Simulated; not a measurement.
**The antisite F_O in LaOF (P4/nmm) at charge 0**

How does the lattice of LaOF (P4/nmm) respond to F_O at charge 0, and which states lie at the filling edge? The model is a cell of 72 host atoms with 1 O taken out and 1 F put in.

Method: plane-wave PAW DFT, PBEsol and r2SCAN; relaxation and single points of a defect supercell.

Most raw output is cut from this account.

## (1) Set-up

The cell holds 72 atoms: 24 La, 23 O and 25 F. Cell: a = 9.034 Å, b = 11.427 Å, c = 11.556 Å, α = 90.0°, β = 90.0°, γ = 108.4°. It derives from LaOF (space group P4/nmm). Nearest the centre at fractional (0.667, 0.667, 0.250): F45 at 0.00 Å, La39 at 2.37 Å, La42 at 2.37 Å, La41 at 2.37 Å, La38 at 2.37 Å, O46 at 2.86 Å, O12 at 2.86 Å, O48 at 2.86 Å.

Known beforehand: the electronic dielectric constant, (3.78, 3.78, 3.33), and the static one, (17.99, 17.99, 12.96), computed on the host (DFPT, PBEsol, on the r2SCAN cell), and a cell off the functional's own equilibrium shifts the ionic part.

The cell's shortest repeat is 9.0 Å.

The total moment is held at 1 μB.

## (2) Relaxation, PBEsol

Random displacements of about 0.05 Å break the site symmetry at the start, so that the relaxation can reach a distorted minimum if there is one. Forces are taken at one point at (¼, ¼, ¼). The electron count is odd, so at least one spin is unpaired; this run locks the moment at 1 μB.

q0_M1.relax/input.yaml reads:

```yaml
crystal:
  lattice:
    - [8.08045284, 4.04022642, 0.0]
    - [-8.08045284, 8.08045284, 0.0]
    - [0.0, 0.0, 11.55571161]
  atoms:
    - { symbol: La, position: [0.16666667, 0.41666667, 0.35805185] }
    - { symbol: La, position: [0.5, 0.25, 0.35805185] }
    - { symbol: La, position: [0.83333333, 0.08333333, 0.35805185] }
    - { symbol: La, position: [0.16666667, 0.16666667, 0.14194815] }
    - { symbol: La, position: [0.5, 0.0, 0.14194815] }
    - { symbol: La, position: [0.83333333, 0.33333333, 0.14194815] }
    - { symbol: O, position: [0.0, 0.0, 0.25] }
    - { symbol: O, position: [0.33333333, 0.33333333, 0.25] }
    - { symbol: O, position: [0.66666667, 0.16666667, 0.25] }
    - { symbol: O, position: [0.0, 0.25, 0.25] }
    - { symbol: O, position: [0.33333333, 0.08333333, 0.25] }
    - { symbol: O, position: [0.66666667, 0.41666667, 0.25] }
    - { symbol: F, position: [0.0, 0.25, 0.0] }
    - { symbol: F, position: [0.33333333, 0.08333333, 0.0] }
    - { symbol: F, position: [0.66666667, 0.41666667, 0.0] }
    - { symbol: F, position: [0.0, 0.0, 0.0] }
    - { symbol: F, position: [0.33333333, 0.33333333, 0.0] }
    - { symbol: F, position: [0.66666667, 0.16666667, 0.0] }
    - { symbol: La, position: [0.16666667, 0.41666667, 0.85805185] }
    - { symbol: La, position: [0.5, 0.25, 0.85805185] }
    - { symbol: La, position: [0.83333333, 0.08333333, 0.85805185] }
    - { symbol: La, position: [0.16666667, 0.16666667, 0.64194815] }
    - { symbol: La, position: [0.5, 0.0, 0.64194815] }
    - { symbol: La, position: [0.83333333, 0.33333333, 0.64194815] }
    - { symbol: O, position: [0.0, 0.0, 0.75] }
    - { symbol: O, position: [0.33333333, 0.33333333, 0.75] }
    - { symbol: O, position: [0.66666667, 0.16666667, 0.75] }
    - { symbol: O, position: [0.0, 0.25, 0.75] }
    - { symbol: O, position: [0.33333333, 0.08333333, 0.75] }
    - { symbol: O, position: [0.66666667, 0.41666667, 0.75] }
    - { symbol: F, position: [0.0, 0.25, 0.5] }
    - { symbol: F, position: [0.33333333, 0.08333333, 0.5] }
    - { symbol: F, position: [0.66666667, 0.41666667, 0.5] }
    - { symbol: F, position: [0.0, 0.0, 0.5] }
    - { symbol: F, position: [0.33333333, 0.33333333, 0.5] }
    - { symbol: F, position: [0.66666667, 0.16666667, 0.5] }
    - { symbol: La, position: [0.16666667, 0.91666667, 0.35805185] }
    - { symbol: La, position: [0.5, 0.75, 0.35805185] }
    - { symbol: La, position: [0.83333333, 0.58333333, 0.35805185] }
    - { symbol: La, position: [0.16666667, 0.66666667, 0.14194815] }
    - { symbol: La, position: [0.5, 0.5, 0.14194815] }
    - { symbol: La, position: [0.83333333, 0.83333333, 0.14194815] }
    - { symbol: O, position: [0.0, 0.5, 0.25] }
    - { symbol: O, position: [0.33333333, 0.83333333, 0.25] }
    - { symbol: F, position: [0.66666667, 0.66666667, 0.25] }
    - { symbol: O, position: [0.0, 0.75, 0.25] }
    - { symbol: O, position: [0.33333333, 0.58333333, 0.25] }
    - { symbol: O, position: [0.66666667, 0.91666667, 0.25] }
    - { symbol: F, position: [0.0, 0.75, 0.0] }
    - { symbol: F, position: [0.33333333, 0.58333333, 0.0] }
    - { symbol: F, position: [0.66666667, 0.91666667, 0.0] }
    - { symbol: F, position: [0.0, 0.5, 0.0] }
    - { symbol: F, position: [0.33333333, 0.83333333, 0.0] }
    - { symbol: F, position: [0.66666667, 0.66666667, 0.0] }
    - { symbol: La, position: [0.16666667, 0.91666667, 0.85805185] }
    - { symbol: La, position: [0.5, 0.75, 0.85805185] }
    - { symbol: La, position: [0.83333333, 0.58333333, 0.85805185] }
    - { symbol: La, position: [0.16666667, 0.66666667, 0.64194815] }
    - { symbol: La, position: [0.5, 0.5, 0.64194815] }
    - { symbol: La, position: [0.83333333, 0.83333333, 0.64194815] }
    - { symbol: O, position: [0.0, 0.5, 0.75] }
    - { symbol: O, position: [0.33333333, 0.83333333, 0.75] }
    - { symbol: O, position: [0.66666667, 0.66666667, 0.75] }
    - { symbol: O, position: [0.0, 0.75, 0.75] }
    - { symbol: O, position: [0.33333333, 0.58333333, 0.75] }
    - { symbol: O, position: [0.66666667, 0.91666667, 0.75] }
    - { symbol: F, position: [0.0, 0.75, 0.5] }
    - { symbol: F, position: [0.33333333, 0.58333333, 0.5] }
    - { symbol: F, position: [0.66666667, 0.91666667, 0.5] }
    - { symbol: F, position: [0.0, 0.5, 0.5] }
    - { symbol: F, position: [0.33333333, 0.83333333, 0.5] }
    - { symbol: F, position: [0.66666667, 0.66666667, 0.5] }
  host:
    repeats: [1, 2, 2]
    atoms:
      - { symbol: La, position: [0.16666667, 0.83333333, 0.71610369] }
      - { symbol: La, position: [0.5, 0.5, 0.71610369] }
      # ... 16 more atoms of the perfect host
basis:
  ecutwfc: 420
  xc_grid: 2
hamiltonian:
  xc: pbesol
kpoints:
  mp_grid: { grid: [1, 1, 1], shift: [0.25, 0.25, 0.25] }
magnetization:
  spin_polarized: true
  initial_magnetization: 1
  spin_locking: { lock_magnetization: hard }
scf:
  occupations: { method: fixed }
  max_iter: 100
output:
  forces: true
  charged_corrections:
    epsilon: [3.78, 3.78, 3.33]
    static_epsilon: [17.99, 17.99, 12.96]
    defect_position: [0.666667, 0.666667, 0.25]
relax:
  f_tol: 0.02
  max_steps: 80
  random_displacement: { amplitude: 0.05, seed: 1412 }
checkpoint:
  write: "../q0_M1.relax.run"
  compress: false
  write_wavefunctions: true
  write_every: 100000
```

On the command line:

```bash
$ dft run input.yaml --threads 4 --pin off --max-ram 7536MiB --backend cpu --events-out ev --progress --plain --runs-dir out
```

Run time: 8.3 min. Hardware: 4 threads of Intel Xeon Platinum 8259CL at 2.50GHz (Skylake/Cascade Lake), shared host; peak memory 4.4 GiB.

The steps of the relaxation:

| step | energy less that of the first step (eV) | largest force component (eV/Å) |
| --- | --- | --- |
| 1 | 0.0000 | 1.7977 |
| 2 | -0.5070 | 2.1982 |
| 3 | -1.1360 | 0.2863 |
| 4 | -0.7493 | 1.0010 |
| 5 | -1.1907 | 0.1118 |
| 6 | -1.2023 | 0.2003 |
| 7 | -0.7419 | 1.0542 |
| 8 | -1.2308 | 0.1486 |
| 9 | -1.1541 | 0.6266 |
| 10 | -1.2436 | 0.0388 |
| 11 | -1.2450 | 0.0366 |
| 12 | -1.2456 | 0.0188 |

Relaxation steps 4, 7, 9 were tried and not accepted.

The atoms that moved most (Å, from the sites as typed, ahead of the random displacement, the mean shift of all atoms taken out):

| atom | dx | dy | dz | length |
| --- | --- | --- | --- | --- |
| La42 | -0.008 | 0.103 | -0.057 | 0.118 |
| F72 | 0.000 | 0.114 | -0.011 | 0.115 |
| F68 | -0.100 | 0.000 | 0.033 | 0.105 |
| F33 | 0.095 | 0.002 | 0.030 | 0.100 |
| La39 | 0.067 | -0.043 | 0.056 | 0.097 |
| La38 | -0.056 | -0.049 | 0.056 | 0.093 |
| F35 | 0.011 | -0.083 | 0.029 | 0.088 |
| O47 | -0.023 | 0.035 | -0.074 | 0.085 |

The largest force component ends at 0.0188 eV/Å, within the tolerance of 0.02 eV/Å. The energy fell by 1.25 eV, counted from the randomly displaced start.

Neighbours of F45 at the end:

| atom | distance (Å) |
| --- | --- |
| La42 | 2.423 |
| La41 | 2.461 |
| La38 | 2.485 |
| La39 | 2.495 |
| O46 | 2.754 |
| O48 | 2.767 |
| F54 | 2.772 |
| O47 | 2.880 |
| O12 | 2.889 |
| F72 | 2.937 |

## (3) Single point

The relaxed structure is kept and the sampling changed to a 2×2×2 shifted mesh. This run also reports how far each state near the gap is spread, and the spin density at the nuclei.

The sampling is now a 2×2×2 shifted mesh.

q0_M1.point/input.yaml reads:

```yaml
crystal:
  checkpoint: "../q0_M1.relax.run"
  host: checkpoint
basis:
  ecutwfc: 420
  xc_grid: 2
hamiltonian:
  xc: pbesol
kpoints:
  mp_grid: { grid: [2, 2, 2], shift: [0.5, 0.5, 0.5] }
magnetization:
  spin_polarized: true
  initial_magnetization: 1
  spin_locking: { lock_magnetization: hard }
scf:
  occupations: { method: fermi_dirac, width: 0.01 }
  max_iter: 100
output:
  forces: true
  eigenvalues: true
  charged_corrections:
    epsilon: [3.78, 3.78, 3.33]
    static_epsilon: [17.99, 17.99, 12.96]
    defect_position: [0.666667, 0.666667, 0.25]
  eigenstates: { localisation: true }
  populations: true
  efg: {}
  band_densities: [{ bands: [v1, v1] }, { bands: [c1, c1] }]
  write_density: true
  write_potential: true
  volumetric_format: npy
checkpoint:
  read: "../q0_M1.relax.run"
  write: "../q0_M1.point.run"
  compress: false
  write_wavefunctions: false
  write_every: 100000
```

It took 4.8 min on 4 threads; peak memory 5.6 GiB.

Under PBEsol at a 2×2×2 shifted mesh the largest force component on this structure is 0.03 eV/Å.

States next to the filling edge at the first k-point, on the run's own zero (eigenstates.tsv). The participation number counts the atoms that a state is spread over, of 72; bands count from 0.

| spin | band | energy (eV) | occupation | participation | largest share on | share |
| --- | --- | --- | --- | --- | --- | --- |
| down | 282 | 7.994 | 1.00 | 12.1 | O66 | 0.12 |
| down | 283 | 8.023 | 1.00 | 24.0 | O25 | 0.07 |
| down | 284 | 8.053 | 1.00 | 13.5 | O10 | 0.14 |
| down | 285 | 8.092 | 1.00 | 16.9 | O10 | 0.12 |
| down | 286 | 8.171 | 1.00 | 18.8 | O26 | 0.07 |
| down | 287 | 8.184 | 1.00 | 19.7 | O65 | 0.08 |
| down | 288 | 12.909 | 0.00 | 43.1 | La38 | 0.05 |
| down | 289 | 12.918 | 0.00 | 49.2 | La38 | 0.04 |
| down | 290 | 13.001 | 0.00 | 50.1 | La42 | 0.04 |
| down | 291 | 13.016 | 0.00 | 52.5 | La57 | 0.04 |
| down | 292 | 13.036 | 0.00 | 47.8 | La42 | 0.06 |
| up | 283 | 8.021 | 1.00 | 23.2 | O25 | 0.07 |
| up | 284 | 8.048 | 1.00 | 13.2 | O10 | 0.14 |
| up | 285 | 8.085 | 1.00 | 16.4 | O10 | 0.13 |
| up | 286 | 8.170 | 1.00 | 18.6 | O26 | 0.07 |
| up | 287 | 8.182 | 1.00 | 19.1 | O65 | 0.08 |
| up | 288 | 12.438 | 1.00 | 17.8 | La38 | 0.08 |
| up | 289 | 12.906 | 0.00 | 46.4 | La38 | 0.05 |
| up | 290 | 12.959 | 0.00 | 47.9 | La42 | 0.05 |
| up | 291 | 12.999 | 0.00 | 47.7 | La42 | 0.05 |
| up | 292 | 13.027 | 0.00 | 50.0 | La42 | 0.05 |
| up | 293 | 13.070 | 0.00 | 42.1 | La39 | 0.06 |

Under PBEsol at the first k-point of a 2×2×2 shifted mesh, the highest filled state is spin up, spread over 18 of 72 atoms, and the lowest empty one, 0.47 eV above it, is spin up, spread over 46 of 72 atoms.

Löwdin populations of the atoms near the centre, and their excess over far atoms of the same element, which can also hold differences between inequivalent host sites (the log counts sites from 0):

| atom | distance from the centre (Å) | electrons | excess |
| --- | --- | --- | --- |
| F45 | 0.07 | 7.328 | -0.089 |
| La41 | 2.45 | 10.059 | 0.019 |
| La38 | 2.46 | 10.041 | 0.001 |
| La39 | 2.46 | 10.041 | 0.001 |
| La42 | 2.49 | 10.011 | -0.029 |
| O46 | 2.78 | 6.525 | 0.025 |
| O48 | 2.80 | 6.525 | 0.026 |
| F54 | 2.82 | 7.437 | 0.021 |

The largest moments in the atoms' spheres: La38 0.05, La41 0.04, La39 0.04, La1 0.04, La2 0.04, La59 0.03 μB.

Contact couplings A = (2/3) μ0 ge μB gN μN ρs / (2S h), for each element's most abundant magnetic isotope:

| atom | isotope | distance from the centre (Å) | contact spin density (e/Å³) | A (MHz) |
| --- | --- | --- | --- | --- |
| F72 | 19F | 2.89 | 0.0592 | 36.9 |
| F35 | 19F | 5.06 | 0.0405 | 25.3 |
| F33 | 19F | 4.14 | 0.0378 | 23.5 |
| F68 | 19F | 4.14 | 0.0357 | 22.3 |
| F45 | 19F | 0.07 | 0.0310 | 19.4 |
| La40 | 139La | 4.66 | 0.161 | 15.2 |
| La6 | 139La | 4.71 | 0.158 | 14.9 |
| La4 | 139La | 6.18 | 0.133 | 12.6 |
| La41 | 139La | 2.45 | -0.101 | -9.5 |
| La42 | 139La | 2.49 | 0.0958 | 9.0 |

Spin density in the ac plane at fractional y = 0.667, through the centre, with atoms of La and F and O within 0.45 Å of it.

Ten even steps from '_' (-0.01 × 1e-2 e/Å³) to '@' (4.05 × 1e-2 e/Å³), each cell a mean:
```
__________________________________________________
__________________________________________________
__________________________________________________
__________________________________________________
__________________________________________________
__________________________________________________
__________________________________________________
__________________________________________________
__________________________________________________
__________________________________________________
__________________________________________________
________________________________--::______________
________________________________--::______________
________________________::::..____________________
______________________::@@##--..________....______
______________________..****::..________..________
__________________________________________________
________________________________--::______________
________..________________________..______________
______..::________________________________________
______..::..______________________________________
__________________________________________________
__________________________________________________
__________________________________________________
```
Columns run along a (9.0 Å), rows up along c (11.6 Å). Atoms in or near the plane, at fractional coordinates: La at (0.16, 0.14), F at (0.67, 0.25), F at (0.67, 0.01), La at (0.17, 0.64), O at (0.67, 0.75), F at (0.68, 0.50).

[end of part 1 of 2]

[Logs are printed without paths, hosts, clocks, repeated set-up lines and the standing remarks that a program may print on its own settings, such as how far it seeks lower states.]

[Hosts, paths, dates, database ids (printed as entryN), source tags and the programs' standing remarks are cut or masked in the printed files.]

[A defect's name tells the site on which it was built; relaxed atoms can leave that site.]

[For some hosts the program warned that the k-mesh of the response run may be too coarse for force constants and the static dielectric constant; such warnings are not shown here.]
